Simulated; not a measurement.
# TlBr (Pm-3m): phonons and vibrational spectra, part 2 of 2

Aim: the vibrations of TlBr (Pm-3m), their spectra, and whether the structure is stable.

DFT PBE, scalar-relativistic, plane waves, PAW; PAW set soft_1.

So far. Step 3 (Relaxing to small forces for the phonons): The forces vanish by symmetry and the pressure is 0.004 GPa, within the tolerances set. The cell now holds 33.29 Å³/atom. The relaxed cell has a = 4.053 Å (conventional setting).

### Step 4. Modes at Γ

The zone centre is the only wavevector solved here; it holds the modes that light can see, as far as symmetry allows. The response to a homogeneous field gives the Born charges and the dielectric tensor.

File input.yaml:

```yaml
crystal:
  lattice:
    - [4.0528514083, 0.0, 0.0]
    - [0.0, 4.0528514083, 0.0]
    - [0.0, 0.0, 4.0528514083]
  atoms:
    - { symbol: Tl, position: [0.0, 0.0, 0.0] }
    - { symbol: Br, position: [0.5, 0.5, 0.5] }
kpoints:
  mp_grid: { grid: [6, 6, 6] }
hamiltonian:
  xc: pbe
  pseudopotentials: { kind: paw, paw: { folder: soft_1 } }
scf:
  occupations: { method: fixed }
output:
  eigenvalues: true
phonons:
  method: dfpt
  dielectric: true
  rigid_motions: translations
```

The run is started by

```bash
dft run input.yaml --threads 4 --pin off --max-ram 7168MiB --backend cpu --events-out ev --progress --plain --runs-dir out
```

Numbers of over 12 decimals in the logs are rounded to 6 here.

The log of the run:

```text
[...]
Crystal: 2 atoms, lattice volume = 66.571 Å³
Basis set: ecut = 420 eV, 1309 PW (Γ), exchange–correlation on 60×60×60 points (8 copies of the dense FFT grid, shifted against one another)
Bands: 14, of which v1, the nominal top of the filled ones, is band 10 counted from 1 (9 counted from 0)
Symmetry: 48 space group operations
k-points: 40 of 216 (irreducible under 8 space group operations, time reversal used)
[...]
SCF iter   1: F=—  HF=-14231.570140 eV  |F-HF|=—  |Δ(HF+E_count)|=         —  Δρ=2.91e-2  dr2=1.03e0  ethr=3.10e-3  ⟨swp⟩=4.0  Hψ=2500  notcnv=0  defer=47
[...]
SCF iter   9: F=-14231.192371 eV  HF=-14231.192371 eV  |F-HF|=5.46e-12  |Δ(HF+E_count)|=  2.07e-10  Δρ=5.93e-8  dr2=1.86e-12  ethr=1.00e-12  ⟨swp⟩=8.0  Hψ=3504  notcnv=0
SCF 1 converged in 9 iterations: F = -14231.192371 eV  dr2 = 1.86e-12
[...]
DFPT response loops at Γ: preconditioner auto → none (the input reference at scf.mixing.eps_inf says where Resta's filter doesn't serve); β = 0.50; Broyden in place of MSR1
── the response to a field inside a basis, on 6×6×6 k-points: an SCF that follows is theirs, and a resumed run solves both again ──
Bands: 11, of which v1, the nominal top of the filled ones, is band 10 counted from 1 (9 counted from 0)
k-points: 10 of 216
[...]
Eigensolver: Dense (10 Hₖ)
SCF iter   1: F=—  HF=-14231.191672 eV  |F-HF|=—  |Δ(HF+E_count)|=         —  Δρ=5.59e-5  dr2=1.59e-6  ethr=1.00e-1
[...]
SCF iter   3: F=-14231.191674 eV  HF=-14231.191674 eV  |F-HF|=1.58e-8  |Δ(HF+E_count)|=   6.84e-7  Δρ=5.05e-6  dr2=1.10e-8  ethr=1.50e-9
SCF 1 converged in 3 iterations: F = -14231.191674 eV  dr2 = 1.10e-8
[...]
WARN: field response: ε∞ stands inside a basis, on 6×6×6 points; the force constants stand on the 6×6×6 k-mesh, whose period is 11.15 times the interband length at k = (0.0000, 0.0000, -0.5000), direct gap 2.000 eV, under 14: take them and everything formed from them as unconverged, and compare with a denser kpoints.mp_grid
SCF converged after 9 iterations
Free energy (F): -14231.192371 eV
[...]
Internal energy: -14231.192371 eV  (E = F + TS)
E sigma→0 (E₀):  -14231.192371 eV
Fermi energy:    4.528851 eV
[...]
--- Band table (eV; the first three rows and the last of 40) ---
  k-point 0: bands = [... 6 lower, 0.0079, 3.4578, 3.4578, 3.4578, 11.5780, 11.5780, 11.5780, 11.6868]
  k-point 1: bands = [... 6 lower, -0.1667, 3.5602, 3.5602, 3.5750, 9.6803, 11.2591, 11.2591, 11.8618]
  k-point 2: bands = [... 6 lower, -0.5179, 3.7813, 3.7813, 4.0349, 7.6118, 10.6239, 10.6239, 12.3390]
  k-point 39: bands = [... 6 lower, 1.7544, 2.8729, 2.8729, 2.8729, 6.8870, 6.8870, 6.8870, 17.0314]
--- Phonons (Γ-DFPT): 2 representative perturbations + reference, on 40 of 216 k-points (Σ response iterations 6) ---
  k mesh reduced under 8 symmetry operations, with k and −k counted as one. Each operation leaves every solved perturbation unchanged. A smaller set is not considered because the run solves the response to a homogeneous field
  ASR residual: 4.711e-5 → 0.000e0 eV/Å²; symmetrization residual: 3.841e-5 eV/Å²
  ASR residual per site (eV/Å²): 1.78e-5 4.71e-5
  Γ frequencies (cm⁻¹): 0.00 0.00 0.00 17.05 17.05 17.05
  ε∞ (high-frequency dielectric tensor):
        5.687335     0.000000     0.000000
        0.000000     5.687335     0.000000
        0.000000     0.000000     5.687335
  ε⁰ (static dielectric tensor: ions relaxed, cell fixed):
      192.485316    -0.000000     0.000000
       -0.000000   192.485316     0.000000
        0.000000     0.000000   192.485316
  ε⁰ − ε∞ (ionic part):
      186.797981    -0.000000     0.000000
       -0.000000   186.797981     0.000000
        0.000000     0.000000   186.797981
  softest optical mode at Γ: 17.05 cm⁻¹; the repairs (sum rule, projections) moved no ω² at Γ by more than (0.97 cm⁻¹)²
  Born effective charges Z* (e; rows j = field, columns β = displacement):
    site 0:
         2.05376   -0.00000    0.00000
        -0.00000    2.05376    0.00000
         0.00000    0.00000    2.05376
    site 1:
        -2.05376    0.00000    0.00000
         0.00000   -2.05376    0.00000
         0.00000    0.00000   -2.05376
  Z* charge neutrality: 6.552e-3 e pre-enforcement
  solved inside a basis spanned on kpoints, on 6×6×6 k-points, its susceptibility summed on 10×10×10: ε∞ is read to err by 2.1e-2, Z* by 1.9e-2 e (field_mesh: kpoints solves on kpoints); Z* is corrected for what the basis lacks
  optical modes at Γ without the LO–TO term, one row a degenerate level:
      ω (cm⁻¹)  modes    IR ((D/Å)²/amu)
         17.05      3             5.0819
  optical modes at Γ + LO–TO along q̂ = [1.0000, 0.0000, 0.0000]:
      ω (cm⁻¹)  modes    IR ((D/Å)²/amu)
         17.05      2             3.3880
         99.16      1             1.6940
  optical modes at Γ + LO–TO along q̂ = [0.0000, 1.0000, 0.0000]:
      ω (cm⁻¹)  modes    IR ((D/Å)²/amu)
         17.05      2             3.3880
         99.16      1             1.6940
  optical modes at Γ + LO–TO along q̂ = [0.0000, 0.0000, 1.0000]:
      ω (cm⁻¹)  modes    IR ((D/Å)²/amu)
         17.05      2             3.3880
         99.16      1             1.6940
```

It took 35 s on 4 threads of Intel Xeon at 2.50GHz (Skylake/Cascade Lake), shared host; peak memory 0.5 GiB.

This step gave:

| Quantity | Value |
| --- | --- |
| sum-rule residual before enforcement | 4.71e-5 eV/Å² |
| miss of the charge sum rule | 0.006552 e |
| estimated error of the dielectric tensor | 0.02136 |
| estimated error of the Born charges | 0.01891 e |
| point group | m-3m |
| highest optical mode at the zone centre (no LO-TO term) | 17.05 cm⁻¹ |
| lowest optical zone-centre mode | 17.05 cm⁻¹ |
| mean high-frequency dielectric constant | 5.687 |
| largest Born charge (third of the trace) | 2.054 e |
| mean static dielectric constant | 192.5 |
| top of the zone-centre spectrum with the field | 99.16 cm⁻¹ |

Without the LO-TO term. Patterns of degenerate modes are one choice out of their space. The modes at Γ (shares of kinetic energy by element, %):

```
mode  frequency (cm⁻¹)  symmetry  Tl %  Br %
   1               0.0  acoustic    72    28
   2               0.0  acoustic    72    28
   3               0.0  acoustic    72    28
   4              17.1       T1u    28    72
   5              17.1       T1u    28    72
   6              17.1       T1u    28    72
```

Displacements in mode 4 (17.1 cm⁻¹), the largest set to 1:
```
Tl1  0.00  0.00 -0.39
Br2  0.00  0.00  1.00
```

Optical modes at the zone centre, without and with the macroscopic field of the longitudinal modes; each column is sorted by frequency, so a row need not hold one and the same mode. Modes with and without the field, by row:

```
rank among optical modes  no field (cm⁻¹)  q along (1, 0, 0) (cm⁻¹)
                       1             17.1                      17.1
                       2             17.1                      17.1
                       3             17.1                      99.2
```

Born charge (rows field, columns displacement) (e), principal values of the symmetric part by kind of site:

```
atom  atoms with these values    low  middle   high   mean
 Tl1                        1   2.05    2.05   2.05   2.05
 Br2                        1  -2.05   -2.05  -2.05  -2.05
```

In full for Tl1:

```
2.05 0.00 0.00
0.00 2.05 0.00
0.00 0.00 2.05
```

High-frequency dielectric tensor:

```
5.69 0.00 0.00
0.00 5.69 0.00
0.00 0.00 5.69
```

Static dielectric tensor (ions relaxed, fixed cell):

```
192.5   0.0   0.0
  0.0 192.5   0.0
  0.0   0.0 192.5
```

Transverse modes. Lines of the infrared spectrum (strongest = 100):

```
position (cm⁻¹)  label  relative intensity
             17    T1u                 100
```

Before it was imposed, the acoustic sum rule was missed by 4.7e-5 eV/Å² and the charge sum rule by 0.0066 e. Small misses are needed for a sound result but don't prove that mesh and cutoff are converged. The lowest optical mode is real, 17.1 cm⁻¹.

The log warns of the k mesh: “the force constants stand on the 6×6×6 k-mesh, whose period is 11.15 times the interband length at k = (0.0000, 0.0000, -0.5000), direct gap 2.000 eV, under 14: take them and everything formed from them as unconverged”.

### Step 5. Summary of results

```yaml
space_group_after_relaxation_within_0p01_a: Pm-3m
volume_per_atom: 33.3 Å³
gap_on_the_k_mesh: 2.00 eV
highest_optical_mode_at_the_zone_centre_no_lo_to_term: 17.1 cm⁻¹
top_of_the_zone_centre_spectrum_with_the_field: 99.2 cm⁻¹
lowest_optical_zone_centre_mode: 17.1 cm⁻¹
mean_high_frequency_dielectric_constant: 5.69
mean_static_dielectric_constant: 192
largest_born_charge_third_of_the_trace: 2.05 e
imaginary_modes_at_gamma_the_only_wavevector_solved: none
```

What this shows: The structure is stable against zone-centre distortions, since no mode there is imaginary; other wavevectors were not solved, so zone-boundary instabilities are untested. Without the field, the optical modes at Γ form one degenerate level at 17 cm⁻¹. No dispersion was computed. The highest mode in this list at Γ, 17.1 cm⁻¹, is mostly motion of Br (72 % of the kinetic energy). With the macroscopic field of the longitudinal modes the top of the zone-centre spectrum lies at 99 cm⁻¹, against 17 cm⁻¹ without it. Lattice motion raises the mean dielectric constant from 5.687 to 192.5. The strongest infrared line is at 17 cm⁻¹. With the field response the log warns that the k mesh is coarse for the force constants too, so the frequencies may not be converged. Spin-orbit coupling is left out, which can matter for the heavy elements here. These are harmonic frequencies at zero temperature: anharmonic shifts, linewidths and thermal expansion are left out.

[Logs are printed without paths, hosts, clocks, repeated set-up lines and the standing remarks that a program may print on its own settings, such as how far it seeks lower states.]

[Hosts, paths, dates, database ids (printed as entryN), source tags and the programs' standing remarks are cut or masked in the printed files.]
